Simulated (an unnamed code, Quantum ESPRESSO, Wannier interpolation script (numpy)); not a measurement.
# Turning the moments of MnIr

Aim: see how the Hall vector of MnIr follows the direction of the moments.

Program: the unnamed code. Level of theory: PBE, plane waves, spinors with spin–orbit coupling; Wannier interpolation. Results are calculated unless marked as measured.

## Step 1: The starting structure

It takes space group R-3m (No. 166, trigonal). Conventional cell: a = 2.649 Å, b = 2.649 Å, c = 12.720 Å, α = 90.00°, β = 90.00°, γ = 120.00°. Nearest to Mn lie 6 Ir at 2.61 Å and 6 Mn at 2.65 Å. Nearest to Ir lie 6 Mn at 2.61 Å and 6 Ir at 2.65 Å. Farther neighbours are not listed.

The cell is taken from the Materials Project. The cell comes from a database of computed structures and need not be a phase that has been made.

## Step 2: The state with spin–orbit coupling, the unnamed code

Anomalous and spin Hall currents need spin–orbit coupling here, so the states are spinors from the start. The run fixes the density and the energy scale for the windows of the Wannier step. With the coupling on, the direction of the moments lowers the symmetry and decides which components may be finite. A path through the zone is solved too, as a test for the model.

Starting order: parallel moments, majority spin along (0.00, 0.00, 1.00).

input.yaml

```yaml
crystal:
  lattice:
    - [1.3245967099, 0.764756267, 4.2398614195]
    - [-1.3245967099, 0.764756267, 4.2398614195]
    - [0.0, -1.5295125341, 4.2398614195]
  atoms:
    - { symbol: Mn, position: [0.5, 0.5, 0.5], spin: 3.5, spin_axis: [0.0, 0.0, 1.0] }
    - { symbol: Ir, position: [0.0, 0.0, 0.0] }
kpoints:
  mp_grid: { grid: [9, 9, 9] }
  band_path:
    path:
      - [0.0, 0.0, 0.0]
      - [0.5, 0.5, 0.5]
      - [0.8116437351, 0.1883562649, 0.5]
      - [0.5, -0.1883562649, 0.1883562649]
      - [0.5, 0.0, 0.0]
      - [0.0, 0.0, 0.0]
    npoints: 15
scf:
  occupations: { method: fermi_dirac, width: 0.05 }
  n_extra_bands: 22
  max_iter: 120
  lower_state_search: "off"
hamiltonian:
  xc: pbe
  pseudopotentials: { kind: nc_fr }
magnetization:
  noncollinear: true
  spin_orbit: true
basis:
  ecutwfc: 1040.0
output:
  write_bands: true
  eigenvalues: true
checkpoint:
  write: ck
```

Command:

```
> dft run input.yaml --threads 4 --pin off --max-ram 9216MiB --backend cpu --events-out ev --progress --plain --runs-dir out
```

Numbers of over 12 decimals in the logs are rounded to 6 here.

The log of the run:

```text
Warning: basis.ecutwfc = 1040 eV is below the records' recommended 1306.14654 eV, and the density's cutoff is lower with it unless basis.ecutrho_ratio is high enough to keep the records' density cutoff: compare with a run at a higher cutoff
[...]
k-point 0: bands = [... 28 lower, 21.2174, 21.3998, 21.9083, 21.9600, 22.4340, 22.5549, 23.4140, 23.4595, ... 18 higher]
  k-point 1: bands = [... 28 lower, 21.1766, 21.3567, 21.5171, 21.7660, 22.0000, 22.1399, 23.3197, 23.4879, ... 18 higher]
  k-point 2: bands = [... 28 lower, 21.0000, 21.2520, 21.4025, 21.6015, 22.0271, 22.2696, 23.0135, 23.1695, ... 18 higher]
  k-point 84: bands = [... 28 lower, 20.9609, 21.2379, 21.5935, 21.8209, 21.9519, 22.4197, 22.5492, 22.7327, ... 18 higher]
[key lines of the parts left out:]
SCF converged after 27 iterations
Magnetization: |M| = 1.4891 μB,  M = (+0.0000, -0.0000, +1.4891) μB
Free energy (F): -6102.499882 eV
Fermi energy:    22.625568 eV
```

Elapsed: 57 s, on 4 threads of Arm Neoverse V2, shared host; peak memory 0.95 GiB.

Numbers from this step:

```yaml
fermi_energy: 22.63 eV
magnetization: 1.489 μB
```

The run ends ferromagnetic, in the typed pattern.

The cutoff lies under the one recommended for these potentials, to save time; total energies need not be converged at it.

## Step 3: Wannier functions

Hall sums need up to millions of k-points, far too many to solve directly. Wannier functions carry the Hamiltonian from a coarse mesh to any point. States in the frozen window are kept exactly on the mesh, and the wide outer window gives the s and p orbitals states to project on.

Trial orbitals: Mn 4s, Mn 4p, Mn 3d, Ir 6s, Ir 6p and Ir 5d (36 spinor functions). The windows are counted from the Fermi energy of the run before: outer to 45.3 eV above it, frozen to 3.0 eV.

input.yaml, the sections that differ from step 2:

```yaml
kpoints:
  mp_grid: { grid: [9, 9, 9] }
checkpoint:
  read: ck
  post_process_only: true
output:
  wannier:
    kmesh: [6, 6, 6]
    projections:
      - { species: Mn, l: s, shell: 4 }
      - { species: Mn, l: p, shell: 4 }
      - { species: Mn, l: d, shell: 3 }
      - { species: Ir, l: s, shell: 6 }
      - { species: Ir, l: p, shell: 6 }
      - { species: Ir, l: d, shell: 5 }
    seedname: w
    disentanglement: { window: [12.37, 67.89], frozen_window: [12.37, 25.63] }
# crystal, scf, hamiltonian, magnetization, basis: as in step 2
```

The log of the run:

```text
[...]
Mn: the file doesn't list 4p, so it is added from the neutral free atom
Ir: the file doesn't list 6p, so it is added from the neutral free atom
[...]
Crystal: 2 atoms, lattice volume = 25.770 Å³
Basis set: ecut = 1040 eV, 1949 PW (Γ), FFT grids on a1−a3, a2−a3, a3
Bands: 54, of which v1, the nominal top of the filled ones, is band 32 counted from 1 (31 counted from 0)
[...]
--- Band table (eV; the first three rows and the last of 85) ---
  k-point 0: bands = [... 28 lower, 21.2174, 21.3998, 21.9083, 21.9600, 22.4340, 22.5549, 23.4140, 23.4595, ... 18 higher]
  k-point 1: bands = [... 28 lower, 21.1766, 21.3567, 21.5171, 21.7660, 22.0000, 22.1399, 23.3197, 23.4879, ... 18 higher]
  k-point 2: bands = [... 28 lower, 21.0000, 21.2520, 21.4025, 21.6015, 22.0271, 22.2696, 23.0135, 23.1695, ... 18 higher]
  k-point 84: bands = [... 28 lower, 20.9609, 21.2379, 21.5935, 21.8209, 21.9519, 22.4197, 22.5492, 22.7327, ... 18 higher]
[key lines of the parts left out:]
Magnetization: |M| = 1.4891 μB,  M = (+0.0000, -0.0000, +1.4891) μB
Free energy (F): -6102.499882 eV
Fermi energy:    22.625568 eV
```

Run time: 6.4 min. Hardware: 4 threads; peak memory 3 GiB.

The run warns that some states missed the solver's threshold; the test on the path below shows whether that reached the model.

The run wrote the overlaps, projections and energies for the next step.

## Step 4: Interpolation on dense meshes

Now the model is summed over the zone. Several meshes show the convergence; the finer ones use the symmetry of the state to skip equivalent points.

A script picks the subspace from the projections, lowers the spread by a short descent, and takes spin and orbital operators from the orthonormalised projections. Pairs of states closer than 0.02 eV are damped in the spin and orbital sums (the key broadening serves the optics alone). Meshes are rounded to multiples of the Wannier mesh, and the results are averaged over the point group, which imposes its zeros and equalities. The tops of the windows are set anew from the energies on the Wannier mesh. Vectors are given as (σ_yz, σ_zx, σ_xy). The axis is that of the majority spin, which the programs print as a positive magnetization (up less down electrons); the magnetic moment of electrons points against their spin, so papers that count along it give the other sign.

berry.in

```
seed = w
model = projections
fermi_energy = 22.62557
temperature = 300
threads = 4
electrons = 16
moments = 0.000 -0.000 1.471  -0.000 -0.000 -0.054
meshes = 30 30 30  60 60 60  90 90 90
reduce_mesh = true
outer_window = 12.37 66.06
frozen_window = 12.37 25.63
subspace_iterations = 15
spread_steps = 150
start = atomic
broadening = 0.1
plane = -0.5 -0.5 -0.0  1 0 0  0 1 0
plane_points = 61
node_window = 0.2
node_mesh = 14
tight_binding_limit = true
bands_file = bands.tsv
path = 0 0 0  0.5 0.5 0.5  0.81164374 0.18835626 0.5  0.5 -0.18835626 0.18835626  0.5 -0 -0  0 0 0
check_window = 1.5
```

Command:

```
> python berry.py berry.in
```

The log of the run:

```text
Wannier interpolation of Berry-phase quantities

 bands 86, functions 36, k-points 216 (6 6 6), neighbours 8
 states in the outer window: 62 to 69; frozen: 20 to 24
 subspace: Omega_I = 26.9912 A^2 after 15 iterations; least singular value of the projections 5.55e-02; spread descent 70 steps; share on the trial orbitals 0.9904
 total spread 43.5525 A^2
   n      centre (A)                     spread (A^2)
   1    0.0000    0.0000    6.3598     1.4996
   2    0.0000    0.0000    6.3598     1.5249
   3    0.0000    0.0000    6.3598     1.9221
   4    0.0000    0.0000    6.3598     1.9841
   5    0.0000    0.0000    6.3598     1.7716
   6    0.0000    0.0000    6.3598     1.8283
[...]
sums are averaged over 12 operations of the point group (6 with time reversal)
 Fermi level of the model for 16 electrons at 300 K: 22.6671 eV (+42 meV from the typed one)

 bands on the path within 1.5 eV of the Fermi level: miss against the run's own, r.m.s. 2.3 meV, largest 12 meV (1270 levels)
 model ready after 42 s

 anomalous Hall conductivity at the Fermi level (S/cm)
   mesh            T = 0: yz          zx          xy    |  T: yz          zx          xy       seconds   points summed
   30   30   30          0.0         0.0      -404.8  |         0.0         0.0      -198.8      17.5     27000
   60   60   60          0.0         0.0      -247.1  |         0.0         0.0      -179.1      16.1     25056
   90   90   90          0.0         0.0      -278.7  |         0.0         0.0      -229.1      46.9     74304
 mesh 30 30 30: spin Hall z:xy x:yz y:zx     111.9     802.3     144.6; orbital    5776.0    5602.6    6366.4; Nernst   0.000   0.000  -1.394
 mesh 60 60 60: spin Hall z:xy x:yz y:zx     -15.2     726.5     107.0; orbital    5716.4    5633.0    6352.4; Nernst   0.000   0.000  -1.101
 mesh 90 90 90: spin Hall z:xy x:yz y:zx      43.8     753.5     115.0; orbital    5746.8    5636.1    6372.7; Nernst   0.000   0.000  -0.661
 without the off-diagonal position elements, mesh 60 60 60, at T:         0.0         0.0      -183.2
 largest part removed by the averaging on the shifted mesh 30 30 30 (noise of model and mesh): ahc 88, shc 188, ohc 44

 at the Fermi level, T = 300 K: states below 16.000, density of states 2.110 /eV a cell
 anomalous Nernst conductivity yz zx xy (A/(m K)):     0.000     0.000    -0.661
 plasma energies xx yy zz (eV):    7.650    7.650    5.765
 spin moment of the model (muB):    0.000    0.000    1.511
 orbital moment about the atoms (muB):   0.0000   0.0000   0.0428
 spin Hall conductivity ((hbar/e) S/cm); rows current, columns field
   x      -303.6        0.0        0.0
             0.0      303.6      753.5
             0.0     -115.0        0.0
   y         0.0      303.6     -753.5
           303.6        0.0        0.0
           115.0        0.0        0.0
   z         0.0       43.8        0.0
           -43.8        0.0        0.0
             0.0        0.0        0.0
 orbital (atom-centred) Hall conductivity ((hbar/e) S/cm); rows current, columns field
   x       381.4        0.0        0.0
             0.0     -381.4     5636.1
             0.0    -6372.7        0.0
   y         0.0     -381.4    -5636.1
          -381.4        0.0        0.0
          6372.7        0.0        0.0
   z         0.0     5746.8        0.0
         -5746.8        0.0        0.0
             0.0        0.0        0.0
[...]
curvature map on 61 x 61 points: largest |Omega| x y z (A^2)      101.6      219.9      176.0

 touching points of neighbouring bands within 0.2 eV: 40 found (11 s; the search isn't exhaustive)
    k (fractional)              lower band  E-EF (eV)  Chern number
   0.4737   0.4737   0.4737       20      -0.091 line or unresolved
   0.4766   0.1242   0.4765       14      -0.084 line or unresolved
   0.1241   0.4766   0.4765       14      -0.084 line or unresolved
   0.4769   0.4769   0.1244       14      -0.084 line or unresolved
  -0.4737  -0.4737  -0.4737       20      -0.091 line or unresolved
  -0.4812   0.4279  -0.4091       19       0.175 line or unresolved
   0.4279  -0.4812  -0.4091       19       0.175 line or unresolved
  -0.4091  -0.4812   0.4279       19       0.175 line or unresolved
  -0.4812  -0.4091   0.4279       19       0.175 line or unresolved
   0.4278  -0.4091  -0.4812       19       0.176 line or unresolved
  -0.4091   0.4278  -0.4812       19       0.176 line or unresolved
   0.2422   0.2776  -0.4224       17      -0.179       +1
   0.2776   0.2422  -0.4224       17      -0.179       +1
   0.2778  -0.4222   0.2425       17      -0.179       +1
  -0.4222   0.2778   0.2425       17      -0.179       +1
   0.2424  -0.4222   0.2777       17      -0.179       +1
  -0.4222   0.2424   0.2777       17      -0.179       +1
  -0.4769  -0.4769  -0.1244       14      -0.084 line or unresolved
  -0.1241  -0.4766  -0.4765       14      -0.084 line or unresolved
  -0.4766  -0.1242  -0.4765       14      -0.084 line or unresolved
  -0.3955   0.2347   0.3069       16      -0.009       +1
   0.2347  -0.3955   0.3069       16      -0.009       +1
   0.2347   0.3069  -0.3956       16      -0.009       +1
   0.3069   0.2347  -0.3956       16      -0.009       +1
  -0.3955   0.3070   0.2349       16      -0.010       +1
   0.3070  -0.3955   0.2350       16      -0.010       +1
   0.4916   0.4916  -0.4830       19      -0.177 line or unresolved
   0.1688   0.1877  -0.4814       16      -0.110 line or unresolved
  -0.4815   0.1876   0.1687       16      -0.110 line or unresolved
   0.1876  -0.4815   0.1687       16      -0.110 line or unresolved
   0.4312  -0.1781   0.4311       13       0.119       +1
  -0.1781   0.4312   0.4311       13       0.119       +1
   0.4309   0.4309  -0.1780       13       0.120       +1
  -0.3069  -0.2347   0.3956       16      -0.009       -1
  -0.2613  -0.4506  -0.2613       19      -0.140       +1
  -0.4506  -0.2613  -0.2612       19      -0.140       +1
  -0.2613  -0.2613  -0.4505       19      -0.141       +1
  -0.2145  -0.2145   0.4510       16      -0.159       -1
  -0.2145   0.4510  -0.2145       16      -0.159       -1
   0.4510  -0.2145  -0.2145       16      -0.159       -1

 done after 151 s
```

Run time: 2.5 min. Hardware: 4 threads; peak memory 0.98 GiB.

Counting electrons on the dense mesh moves the Fermi energy by +42 meV from the typed one; the mesh and smearing of the self-consistent run and the miss of the model all enter. All sums of the script use the moved value.

The model follows the run's bands within 1.5 eV of the Fermi energy to 2.3 meV r.m.s. and 12 meV at worst, inside the 50 and 400 meV that were set as limits.

On the meshes from coarse to fine the Hall conductivity along the spin axis at 300 K reads -199, -179 and -229 S/cm. The last step changes it by about 22 %, so the sum is not converged.

On the meshes from coarse to fine the spin Hall component z:xy at 300 K reads 112, -15 and 44 (hbar/e) S/cm. The last step changes it by about 135 %, so the sum is not converged.

T = 300 K, mesh [90, 90, 90]. Table of anomalous Hall conductivity, xy by shift of the Fermi energy, zero at the neutral filling:

```tsv
shift of the Fermi energy (eV)	anomalous Hall conductivity, xy (S/cm)
-1.50	209
-1.35	-548
-1.20	-596
-1.05	-113
-0.95	297
-0.80	1080
-0.65	522
-0.50	376
-0.35	34.7
-0.20	-189
-0.05	-262
0.00	-229
0.05	-146
0.20	-46.7
0.35	-495
0.50	-990
0.65	-471
0.80	-800
0.95	-788
1.05	-986
1.20	-644
1.35	-486
1.50	-665
```

T = 300 K, mesh [90, 90, 90]. Spin Hall conductivity, z:xy against shift of the Fermi energy, zero at the neutral filling:

```tsv
shift of the Fermi energy (eV)	spin Hall conductivity, z:xy ((hbar/e) S/cm)
-1.50	-184
-1.40	-56.7
-1.35	22.3
-1.25	20.1
-1.20	167
-1.10	227
-1.00	41.6
-0.95	57.1
-0.85	105
-0.75	160
-0.70	169
-0.60	25.8
-0.55	-25.6
-0.45	-82.7
-0.35	-106
-0.30	-86.2
-0.20	19.7
-0.10	13.7
-0.05	-13.4
0.00	43.8
0.05	153
0.10	222
0.20	380
0.30	524
0.35	553
0.45	963
0.55	1136
0.60	971
0.70	840
0.75	886
0.85	926
0.95	1064
1.00	1112
1.10	1044
1.20	1046
1.25	1018
1.35	952
1.40	883
1.50	950
```

## Step 5: The state with spin–orbit coupling, the unnamed code

The moments are set along another axis, and the chain is run anew.

Starting order: parallel moments, majority spin along (1.00, 0.00, 0.00).

input.yaml, the sections that differ from step 3:

```yaml
crystal:
  lattice:
    - [1.3245967099, 0.764756267, 4.2398614195]
    - [-1.3245967099, 0.764756267, 4.2398614195]
    - [0.0, -1.5295125341, 4.2398614195]
  atoms:
    - { symbol: Mn, position: [0.5, 0.5, 0.5], spin: 3.5, spin_axis: [1.0, 0.0, 0.0] }
    - { symbol: Ir, position: [0.0, 0.0, 0.0] }
kpoints:
  mp_grid: { grid: [9, 9, 9] }
  band_path:
    path:
      - [0.0, 0.0, 0.0]
      - [0.5, 0.5, 0.5]
      - [0.8116437351, 0.1883562649, 0.5]
      - [0.5, -0.1883562649, 0.1883562649]
      - [0.5, 0.0, 0.0]
      - [0.0, 0.0, 0.0]
    npoints: 15
output:
  write_bands: true
  eigenvalues: true
checkpoint:
  write: ck
# scf, hamiltonian, magnetization, basis: as in step 3
```

Command:

```
> dft run input.yaml --threads 4 --pin off --max-ram 9216MiB --backend cpu --events-out ev --progress --plain --runs-dir out
```

The log of the run:

```text
[...]
Crystal: 2 atoms, lattice volume = 25.770 Å³
Basis set: ecut = 1040 eV, 1949 PW (Γ), FFT grids on a1−a3, a2−a3, a3
Bands: 54, of which v1, the nominal top of the filled ones, is band 32 counted from 1 (31 counted from 0)
Symmetry: 4 space group operations
[...]
k-points: 205 of 729
[...]
k-point 0: bands = [... 28 lower, 21.1272, 21.4701, 21.9281, 21.9339, 22.4347, 22.5546, 23.3996, 23.4047, ... 18 higher]
  k-point 1: bands = [... 28 lower, 21.1674, 21.3674, 21.5461, 21.7566, 21.9898, 22.1389, 23.2991, 23.5358, ... 18 higher]
  k-point 2: bands = [... 28 lower, 20.9209, 21.2920, 21.3954, 21.6544, 22.0015, 22.2435, 23.0045, 23.1896, ... 18 higher]
  k-point 204: bands = [... 28 lower, 20.9692, 21.2389, 21.6177, 21.7593, 22.0022, 22.4269, 22.4961, 22.7219, ... 18 higher]
[key lines of the parts left out:]
SCF converged after 27 iterations
Magnetization: |M| = 1.4869 μB,  M = (+1.4869, +0.0000, +0.0000) μB
Free energy (F): -6102.500564 eV
Fermi energy:    22.631588 eV
```

It took 2.1 min on 4 threads; peak memory 1.5 GiB.

Numbers from this step:

```
Fermi energy  : 22.63 eV
magnetization : 1.487 μB
```

The run ends ferromagnetic, in the typed pattern.

## Step 6: Overlaps and projections

The Wannier step is made anew for this run.

Trial orbitals: Mn 4s, Mn 4p, Mn 3d, Ir 6s, Ir 6p and Ir 5d (36 spinor functions). The windows are counted from the Fermi energy of the run before: outer to 45.3 eV above it, frozen to 3.0 eV.

input.yaml, the sections that differ from step 5:

```yaml
kpoints:
  mp_grid: { grid: [9, 9, 9] }
checkpoint:
  read: ck
  post_process_only: true
output:
  wannier:
    kmesh: [6, 6, 6]
    projections:
      - { species: Mn, l: s, shell: 4 }
      - { species: Mn, l: p, shell: 4 }
      - { species: Mn, l: d, shell: 3 }
      - { species: Ir, l: s, shell: 6 }
      - { species: Ir, l: p, shell: 6 }
      - { species: Ir, l: d, shell: 5 }
    seedname: w
    disentanglement: { window: [12.37, 67.9], frozen_window: [12.37, 25.63] }
# crystal, scf, hamiltonian, magnetization, basis: as in step 5
```

The log of the run:

```text
[...]
Mn: the file doesn't list 4p, so it is added from the neutral free atom
Ir: the file doesn't list 6p, so it is added from the neutral free atom
[...]
Crystal: 2 atoms, lattice volume = 25.770 Å³
Basis set: ecut = 1040 eV, 1949 PW (Γ), FFT grids on a1−a3, a2−a3, a3
Bands: 54, of which v1, the nominal top of the filled ones, is band 32 counted from 1 (31 counted from 0)
[...]
--- Band table (eV; the first three rows and the last of 205) ---
  k-point 0: bands = [... 28 lower, 21.1272, 21.4701, 21.9281, 21.9339, 22.4347, 22.5546, 23.3996, 23.4047, ... 18 higher]
  k-point 1: bands = [... 28 lower, 21.1674, 21.3674, 21.5461, 21.7566, 21.9898, 22.1389, 23.2991, 23.5358, ... 18 higher]
  k-point 2: bands = [... 28 lower, 20.9209, 21.2920, 21.3954, 21.6544, 22.0015, 22.2435, 23.0045, 23.1896, ... 18 higher]
  k-point 204: bands = [... 28 lower, 20.9692, 21.2389, 21.6177, 21.7593, 22.0022, 22.4269, 22.4961, 22.7219, ... 18 higher]
[key lines of the parts left out:]
Magnetization: |M| = 1.4869 μB,  M = (+1.4869, +0.0000, -0.0000) μB
Free energy (F): -6102.500564 eV
Fermi energy:    22.631588 eV
```

Elapsed: 3 min, on 4 threads; peak memory 2.7 GiB; 12 min of CPU time.

The run warns that some states missed the solver's threshold; the test on the path below shows whether that reached the model.

The run wrote the overlaps, projections and energies for the next step.

(Continued in part 2 of 2.)

[Logs and program files are shortened in this print: banners, set-up blocks, solver, clock and traceback lines can be left out without a mark of their own.]

[Logs are printed without paths, hosts, clocks, repeated set-up lines and the standing remarks that a program may print on its own settings, such as how far it seeks lower states.]

[Hosts, paths, dates, database ids (printed as entryN), source tags and the programs' standing remarks are cut or masked in the printed files.]

[Where a cell is said to come from a database of computed structures, the database is the Materials Project.]

[Lattice constants of own cells that a recipe calls measured were typed without a cited source.]

[This study's Quantum ESPRESSO runs used version 7.5.]
